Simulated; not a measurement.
## SnSb (Fm-3m): heat capacity C_V against temperature, fitted and tested on a withheld row

System: SnSb (Fm-3m), 1 Sn and 1 Sb in the cell. Cell as run: a = 4.304, b = 4.304, c = 4.304 Å, angles 60.0, 60.0, 60.0°, 2 atoms. From the study “SnSb (Fm-3m): phonons and vibrational spectra”.

Method: DFT PBEsol, scalar-relativistic, plane waves, PAW; PAW set soft_1. Settings shared by all rows: cutoff 420 eV, 12×12×12 k-mesh, 4×4×4 q-mesh, Methfessel-Paxton occupations, smearing width 0.2 eV, PAW set soft 1. The program's warnings: eigensolver not converged. The phonon runs are without spin polarisation, although the cell has an odd electron count. Spin-orbit coupling is left out, which can matter for the heavy elements here. A phonon run warned that its eigensolver left some bands unconverged in a pass. These are harmonic frequencies at zero temperature: anharmonic shifts, linewidths and thermal expansion are left out.

Harmonic thermodynamic functions per atom, from the density of states. Interpolated from a 4×4×4 q mesh.

Computed values, one withheld:

```csv
temperature (K),heat capacity C_V (J/mol-atom/K)
0,0.00
50,14.91
100,21.62
200,?
300,24.54
400,24.71
500,24.79
600,24.84
700,24.87
800,24.88
900,24.90
1000,24.90
```

**Question.** What heat capacity C_V should the row at temperature = 200 K hold? Fit a suitable law to the other rows.

**Law.** At high temperature the harmonic heat capacity approaches 3R as C_V = 3R (1 − Θ²/20T² + b/T⁴), a parabola in 1/T², with Θ the second-moment Debye temperature. Only rows above 0.85 × 3R are used. In symbols, C_V = c0 + c1 w + c2 w², w = 10⁴/T², with heat capacity C_V in J/mol-atom/K.

**Fit.** Least squares on 9 rows gives c0 = 24.9399, c1 = -3.6555 and c2 = 0.33559.

```csv
temperature (K),w,computed,fit,computed − fit
100,1,21.62,21.620,0.000
300,0.11111,24.54,24.538,0.002
400,0.0625,24.71,24.713,-0.003
500,0.04,24.79,24.794,-0.004
600,0.027778,24.84,24.839,0.001
700,0.020408,24.87,24.865,0.005
800,0.015625,24.88,24.883,-0.003
900,0.012346,24.90,24.895,0.005
1000,0.01,24.90,24.903,-0.003
```

The intercept, 24.94, stands against 3R = 24.94 J/(mol K). From the linear term, Θ = √(−20 × 10⁴ c1 / c0) = 171 K.

**Prediction.** At temperature = 200 K, w = 0.25, so the law predicts 24.047 J/mol-atom/K. The computed value is 24.04 J/mol-atom/K, within one unit of its last digit of the prediction. The row lies between fitted rows, so this is an interpolation. The miss is of the size of the rounding of the printed values.

Run time: 4.7 min on 4 threads of Arm Neoverse V2, shared host (DFPT phonons, PBEsol, SnSb, 2 atoms, k-mesh 12×12×12, cutoff 420 eV, q-mesh 4×4×4).

[Logs are printed without paths, hosts, clocks, repeated set-up lines and the standing remarks that a program may print on its own settings, such as how far it seeks lower states.]

[Hosts, paths, dates, database ids (printed as entryN), source tags and the programs' standing remarks are cut or masked in the printed files.]
